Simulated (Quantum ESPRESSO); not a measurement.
**SiO2 (Stishovite): functionals and potentials for phonons**

Aim: how far do the phonons of SiO2 (Stishovite) hang on the functional and the potentials?

Method: DFT LDA, scalar-relativistic, plane waves, PseudoDojo norm-conserving pseudopotentials, in Quantum ESPRESSO 7.5.

**1. The structure**

Symmetry: P4_2/mnm, No. 136, tetragonal system. The conventional cell has a = 4.177 Å, b = 4.177 Å, c = 2.665 Å, α = 90.00°, β = 90.00°, γ = 90.00°. Nearest to Si lie 6 O at 1.76 to 1.81 Å. Nearest to O lie 3 Si at 1.76 to 1.81 Å. Farther neighbours and most contacts between anions are not listed.

**2. A probe with smearing**

Before anything dear is run, a loose run with smearing shows whether this is a metal and how far the cell is from rest.

The input, probe.in:

```
&control
   calculation = 'scf'
   prefix = 'x'
   outdir = './tmp'
   pseudo_dir = './pseudo'
   tprnfor = .true.
   tstress = .true.
   verbosity = 'high'
/
&system
   ibrav = 6
   celldm(1) = 7.89395294
   celldm(3) = 0.63801977
   nat = 6
   ntyp = 2
   ecutwfc = 84.0
   occupations = 'smearing'
   smearing = 'gaussian'
   degauss = 0.01
/
&electrons
   conv_thr = 1.0d-07
   mixing_beta = 0.7
   electron_maxstep = 100
/
ATOMIC_SPECIES
 Si     28.0850  Si.upf
 O      15.9990  O.upf
ATOMIC_POSITIONS crystal
 Si     0.000000000   0.000000000   0.000000000
 Si     0.500000000   0.500000000   0.500000000
 O      0.305900000   0.305900000   0.000000000
 O      0.194100000   0.805900000   0.500000000
 O      0.694100000   0.694100000   0.000000000
 O      0.805900000   0.194100000   0.500000000
K_POINTS automatic
 4 4 6 0 0 0
```

Launch:

```sh
OMP_NUM_THREADS=1 mpirun -n 8 pw.x -nk 8 -in probe.in > probe.out
```

Output:

```text
[banners, grids, parts of the stress and lines that vanish by symmetry left out]
Program PWSCF v.7.5
     bravais-lattice index     =            6
     lattice parameter (alat)  =       7.8940  a.u.
[...]
kinetic-energy cutoff     =      84.0000  Ry
     charge density cutoff     =     336.0000  Ry
     scf convergence threshold =      1.0E-07
[...]
Exchange-correlation= SLA  PW   NOGX NOGC
                           (   1   4   0   0   0   0   0)
[...]
16 Sym. Ops., with inversion, found ( 8 have fractional translation)
[...]
(     0          1          0      )
                  (     0          0          1      )
[...]
(  0.0000000  1.0000000  0.0000000 )
                  (  0.0000000  0.0000000  1.0000000 )
[...]
(     0         -1          0      )
[...]
number of k points=    24  Gaussian smearing, width (Ry)=  0.0100
[...]
End of self-consistent calculation
[...]
the Fermi energy is    14.8143 ev
!    total energy              =    -149.74754848 Ry
[...]
convergence has been achieved in   8 iterations
[...]
atom    1 type  1   force =     0.00000000    0.00000000    0.00000000
     atom    2 type  1   force =     0.00000000    0.00000000    0.00000000
     atom    3 type  2   force =     0.00259016    0.00259016    0.00000000
     atom    4 type  2   force =    -0.00259016    0.00259016    0.00000000
     atom    5 type  2   force =    -0.00259016   -0.00259016   -0.00000000
     atom    6 type  2   force =     0.00259016   -0.00259016   -0.00000000
[...]
Total force =     0.007326     Total SCF correction =     0.000046
[...]
total   stress  (Ry/bohr**3)                   (kbar)     P=      -58.59
[...]
XML data file, charge density, pseudopotentials, collected wavefunctions

   JOB DONE.
```

Elapsed: 3.8 s, on 8 MPI ranks of Arm Neoverse V2, shared host.

Numbers from this step:

```
volume per atom   : 7.751 Å³
pressure          : -5.860 GPa
gap on the k-mesh : 5.666 eV
```

A gap of 5.7 eV opens on this mesh, so the crystal is taken as an insulator; the start stands at -5.9 GPa.

**3. Relaxation**

The relaxation runs at a cutoff a fifth above that of the response, since stress converges more slowly with the basis than frequencies do. Forces and stress are brought to rest with tight thresholds.

The input, relax.in:

```
&control
   calculation = 'vc-relax'
   prefix = 'x'
   outdir = './tmp'
   pseudo_dir = './pseudo'
   tprnfor = .true.
   tstress = .true.
   forc_conv_thr = 2.0d-05
   etot_conv_thr = 1.0d-07
   nstep = 40
/
&system
   ibrav = 6
   celldm(1) = 7.89395294
   celldm(3) = 0.63801977
   nat = 6
   ntyp = 2
   ecutwfc = 101
   occupations = 'fixed'
   nbnd = 18
/
&electrons
   conv_thr = 1.0d-11
   mixing_beta = 0.7
   electron_maxstep = 100
/
&ions
/
&cell
   press_conv_thr = 0.2
/
ATOMIC_SPECIES
 Si     28.0850  Si.upf
 O      15.9990  O.upf
ATOMIC_POSITIONS crystal
 Si     0.000000000   0.000000000   0.000000000
 Si     0.500000000   0.500000000   0.500000000
 O      0.305900000   0.305900000   0.000000000
 O      0.194100000   0.805900000   0.500000000
 O      0.694100000   0.694100000   0.000000000
 O      0.805900000   0.194100000   0.500000000
K_POINTS automatic
 6 6 8 0 0 0
```

Launch:

```sh
OMP_NUM_THREADS=1 mpirun -n 8 pw.x -nk 8 -in relax.in > relax.out
```

Output:

```text
[banners, grids, parts of the stress and lines that vanish by symmetry left out]
[banner, memory and clock lines left out]
Program PWSCF v.7.5

[...]
kinetic-energy cutoff     =     101.0000  Ry
     charge density cutoff     =     404.0000  Ry
     scf convergence threshold =      1.0E-11
[...]
energy convergence thresh.=      1.0E-07
     force convergence thresh. =      2.0E-05
     press convergence thresh. =      2.0E-01
     Exchange-correlation= SLA  PW   NOGX NOGC
                           (   1   4   0   0   0   0   0)
[...]
16 Sym. Ops., with inversion, found ( 8 have fractional translation)
[...]
number of k points=    50
[...]
End of self-consistent calculation
[...]
highest occupied, lowest unoccupied level (ev):    10.2919   15.9580
!    total energy              =    -149.74764888 Ry
[...]
convergence has been achieved in  11 iterations
[...]
atom    1 type  1   force =     0.00000000    0.00000000    0.00000000
     atom    2 type  1   force =     0.00000000    0.00000000    0.00000000
     atom    3 type  2   force =     0.00258933    0.00258933   -0.00000000
     atom    4 type  2   force =    -0.00258933    0.00258933   -0.00000000
     atom    5 type  2   force =    -0.00258933   -0.00258933    0.00000000
     atom    6 type  2   force =     0.00258933   -0.00258933   -0.00000000
     Total force =     0.007324     Total SCF correction =     0.000001
[...]
total   stress  (Ry/bohr**3)                   (kbar)     P=      -58.20
[...]
number of bfgs steps    =   0
[...]
CELL_PARAMETERS (alat=  7.89395294)
[...]
ATOMIC_POSITIONS (crystal)
Si               0.0000000000        0.0000000000        0.0000000000
Si               0.5000000000        0.5000000000        0.5000000000
O                0.3062280149        0.3062280149       -0.0000000000
O                0.1937719851        0.8062280149        0.5000000000
[...]
New effective cutoffs (rho, wfc):  412.09  103.08
[...]
End of self-consistent calculation
[...]
highest occupied, lowest unoccupied level (ev):    10.7701   16.9933
!    total energy              =    -149.74822434 Ry
[...]
convergence has been achieved in   8 iterations
[...]
atom    1 type  1   force =     0.00000000    0.00000000   -0.00000000
     atom    2 type  1   force =     0.00000000    0.00000000   -0.00000000
     atom    3 type  2   force =    -0.00486094   -0.00486094   -0.00000000
     atom    4 type  2   force =     0.00486094   -0.00486094    0.00000000
     atom    5 type  2   force =     0.00486094    0.00486094   -0.00000000
     atom    6 type  2   force =    -0.00486094    0.00486094    0.00000000
     Total force =     0.013749     Total SCF correction =     0.000000
[...]
total   stress  (Ry/bohr**3)                   (kbar)     P=       42.12
[...]
number of bfgs steps    =   1
[...]
CELL_PARAMETERS (alat=  7.89395294)
[...]
ATOMIC_POSITIONS (crystal)
[...]
New effective cutoffs (rho, wfc):  409.23  102.40
[...]
End of self-consistent calculation
[...]
highest occupied, lowest unoccupied level (ev):    10.5857   16.5692
!    total energy              =    -149.74881484 Ry
[...]
convergence has been achieved in   7 iterations
[...]
atom    1 type  1   force =     0.00000000    0.00000000    0.00000000
     atom    2 type  1   force =     0.00000000    0.00000000    0.00000000
[...]
number of bfgs steps    =   2
[...]
CELL_PARAMETERS (alat=  7.89395294)
[...]
ATOMIC_POSITIONS (crystal)
[...]
New effective cutoffs (rho, wfc):  409.52  102.49
[...]
End of self-consistent calculation
[...]
highest occupied, lowest unoccupied level (ev):    10.5977   16.5833
!    total energy              =    -149.74882514 Ry
[...]
convergence has been achieved in   6 iterations
[...]
Total force =     0.001387     Total SCF correction =     0.000002
[...]
total   stress  (Ry/bohr**3)                   (kbar)     P=       -0.58
[...]
number of bfgs steps    =   3
[...]
CELL_PARAMETERS (alat=  7.89395294)
[...]
ATOMIC_POSITIONS (crystal)
[...]
New effective cutoffs (rho, wfc):  409.81  102.56
[...]
End of self-consistent calculation
[...]
highest occupied, lowest unoccupied level (ev):    10.6077   16.5946
!    total energy              =    -149.74882798 Ry
[...]
convergence has been achieved in   6 iterations
[...]
Total force =     0.000005     Total SCF correction =     0.000002
[...]
total   stress  (Ry/bohr**3)                   (kbar)     P=        0.02
[...]
number of bfgs steps    =   4
[...]
small trust_radius: resetting bfgs history
[...]
CELL_PARAMETERS (alat=  7.89395294)
[...]
ATOMIC_POSITIONS (crystal)
[...]
New effective cutoffs (rho, wfc):  409.80  102.56
[...]
End of self-consistent calculation
[...]
highest occupied, lowest unoccupied level (ev):    10.6075   16.5943
!    total energy              =    -149.74882798 Ry
[...]
convergence has been achieved in   4 iterations
[...]
atom    5 type  2   force =    -0.00000243   -0.00000243   -0.00000000
     atom    6 type  2   force =     0.00000243   -0.00000243    0.00000000
     Total force =     0.000007     Total SCF correction =     0.000000
[...]
total   stress  (Ry/bohr**3)                   (kbar)     P=       -0.01
[...]
bfgs converged in   6 scf cycles and   5 bfgs steps
[...]
End of BFGS Geometry Optimization
     Final enthalpy           =    -149.7488279837 Ry
     File ./tmp/x.bfgs deleted, as requested
[...]
CELL_PARAMETERS (alat=  7.89395294)
[...]
ATOMIC_POSITIONS (crystal)
[...]
O                0.6943771750        0.6943771750        0.0000000000
O                0.8056228250        0.1943771750        0.5000000000
[...]
Final scf calculation at the relaxed structure.
[...]
kinetic-energy cutoff     =     101.0000  Ry
     charge density cutoff     =     404.0000  Ry
     scf convergence threshold =      1.0E-13
[...]
press convergence thresh. =      2.0E-01
     Exchange-correlation= SLA  PW   NOGX NOGC
                           (   1   4   0   0   0   0   0)
[...]
16 Sym. Ops., with inversion, found ( 8 have fractional translation)
[...]
number of k points=    50
[...]
c_bands:  1 eigenvalues not converged
[...]
End of self-consistent calculation
[...]
highest occupied, lowest unoccupied level (ev):    10.6075   16.5943
!    total energy              =    -149.74882465 Ry
[...]
convergence has been achieved in  13 iterations
[...]
atom    1 type  1   force =     0.00000000    0.00000000    0.00000000
     atom    2 type  1   force =     0.00000000    0.00000000    0.00000000
     atom    3 type  2   force =     0.00000217    0.00000217   -0.00000000
     atom    4 type  2   force =    -0.00000217    0.00000217   -0.00000000
     atom    5 type  2   force =    -0.00000217   -0.00000217    0.00000000
     atom    6 type  2   force =     0.00000217   -0.00000217   -0.00000000
     Total force =     0.000006     Total SCF correction =     0.000000
[...]
total   stress  (Ry/bohr**3)                   (kbar)     P=       -0.01
[...]
XML data file, charge density, pseudopotentials, collected wavefunctions
```

The job ended after 70 s (8 MPI ranks).

The steps of the relaxation:

| step | energy less that of the first step (eV) | largest force (eV/Å) | pressure (GPa) | volume (Å³) |
| --- | --- | --- | --- | --- |
| 1 | 0.0000 | 0.0942 | -5.82 | 46.51 |
| 2 | -0.0078 | 0.1767 | 4.21 | 45.14 |
| 3 | -0.0159 | 0.0363 | -0.14 | 45.68 |
| 4 | -0.0160 | 0.0178 | -0.06 | 45.65 |
| 5 | -0.0160 | 0.0001 | 0.00 | 45.63 |
| 6 | -0.0160 | 0.0001 | 0.00 | 45.63 |
| 7 | -0.0160 | 0.0001 | 0.00 | 45.63 |

| conventional cell, symmetrised | before | after | change |
| --- | --- | --- | --- |
| a (Å) | 4.177 | 4.145 | -0.8 % |
| b (Å) | 4.177 | 4.145 | -0.8 % |
| c (Å) | 2.665 | 2.656 | -0.4 % |
| volume (Å³/atom) | 7.75 | 7.61 | -1.9 % |

The relaxed structure:

```cif
data_structure
_symmetry_space_group_name_H-M 'P 1'
_symmetry_Int_Tables_number 1
_cell_length_a 4.1454
_cell_length_b 4.1454
_cell_length_c 2.6555
_cell_angle_alpha 90.000
_cell_angle_beta 90.000
_cell_angle_gamma 90.000
_cell_volume 45.63
loop_
_atom_site_label
_atom_site_type_symbol
_atom_site_fract_x
_atom_site_fract_y
_atom_site_fract_z
_atom_site_occupancy
Si1 Si 0.00000 0.00000 0.00000 1
Si2 Si 0.50000 0.50000 0.50000 1
O3 O 0.30562 0.30562 0.00000 1
O4 O 0.19438 0.80562 0.50000 1
O5 O 0.69438 0.69438 0.00000 1
O6 O 0.80562 0.19438 0.50000 1
```

The last row of the table of steps is pw.x's closing run on a basis chosen anew for the final cell, so its energy can jump.

Read from the output:

| Property | Result |
| --- | --- |
| volume per atom | 7.605 Å³ |
| pressure | -3.33e-4 GPa |
| gap on the k-mesh | 5.987 eV |

The volume changes by -1.9 % from the cell with which this run began.

**4. Self-consistent run for the response**

The response is built on this ground state, so it is converged far tighter than an energy would need. With a gap, occupations are fixed, which also allows the response to an electric field.

The input, scf.in:

```
&control
   calculation = 'scf'
   prefix = 'x'
   outdir = './tmp'
   pseudo_dir = './pseudo'
   tprnfor = .true.
   tstress = .true.
/
&system
   ibrav = 6
   celldm(1) = 7.83359242
   celldm(3) = 0.6406005
   nat = 6
   ntyp = 2
   ecutwfc = 84.0
   occupations = 'fixed'
   nbnd = 18
/
&electrons
   conv_thr = 1.0d-12
   mixing_beta = 0.7
   electron_maxstep = 100
/
ATOMIC_SPECIES
 Si     28.0850  Si.upf
 O      15.9990  O.upf
ATOMIC_POSITIONS crystal
 Si     0.000000000   0.000000000   0.000000000
 Si     0.500000000   0.500000000   0.500000000
 O      0.305622825   0.305622825   0.000000000
 O      0.194377175   0.805622825   0.500000000
 O      0.694377175   0.694377175   0.000000000
 O      0.805622825   0.194377175   0.500000000
K_POINTS automatic
 8 8 8 0 0 0
```

Launch:

```sh
OMP_NUM_THREADS=1 mpirun -n 8 pw.x -nk 8 -in scf.in > scf.out
```

Output:

```text
[banners, grids, parts of the stress and lines that vanish by symmetry left out]
[banner, memory and clock lines left out]
Program PWSCF v.7.5

[...]
kinetic-energy cutoff     =      84.0000  Ry
     charge density cutoff     =     336.0000  Ry
     scf convergence threshold =      1.0E-12
[...]
Exchange-correlation= SLA  PW   NOGX NOGC
                           (   1   4   0   0   0   0   0)
[...]
16 Sym. Ops., with inversion, found ( 8 have fractional translation)
[...]
number of k points=    75
[...]
End of self-consistent calculation
[...]
highest occupied, lowest unoccupied level (ev):    10.6074   16.5943
!    total energy              =    -149.74875749 Ry
[...]
convergence has been achieved in  13 iterations
[...]
atom    1 type  1   force =     0.00000000    0.00000000    0.00000000
     atom    2 type  1   force =     0.00000000    0.00000000    0.00000000
     atom    3 type  2   force =    -0.00000043   -0.00000043   -0.00000000
     atom    4 type  2   force =     0.00000043   -0.00000043   -0.00000000
     atom    5 type  2   force =     0.00000043    0.00000043    0.00000000
     atom    6 type  2   force =    -0.00000043    0.00000043    0.00000000
     Total force =     0.000001     Total SCF correction =     0.000000
[...]
total   stress  (Ry/bohr**3)                   (kbar)     P=       -0.56
[...]
XML data file, charge density, pseudopotentials, collected wavefunctions
```

Elapsed: 14 s, on 8 MPI ranks.

Numbers from this step:

- pressure: -0.05567 GPa

The cell stands at -0.056 GPa, close enough for phonons.

[end of part 1 of 5]

[Host names and launcher messages were left out of these logs when they were recorded.]

[Logs are printed without paths, hosts, clocks, repeated set-up lines and the standing remarks that a program may print on its own settings, such as how far it seeks lower states.]

[Hosts, paths, dates, database ids (printed as entryN), source tags and the programs' standing remarks are cut or masked in the printed files.]
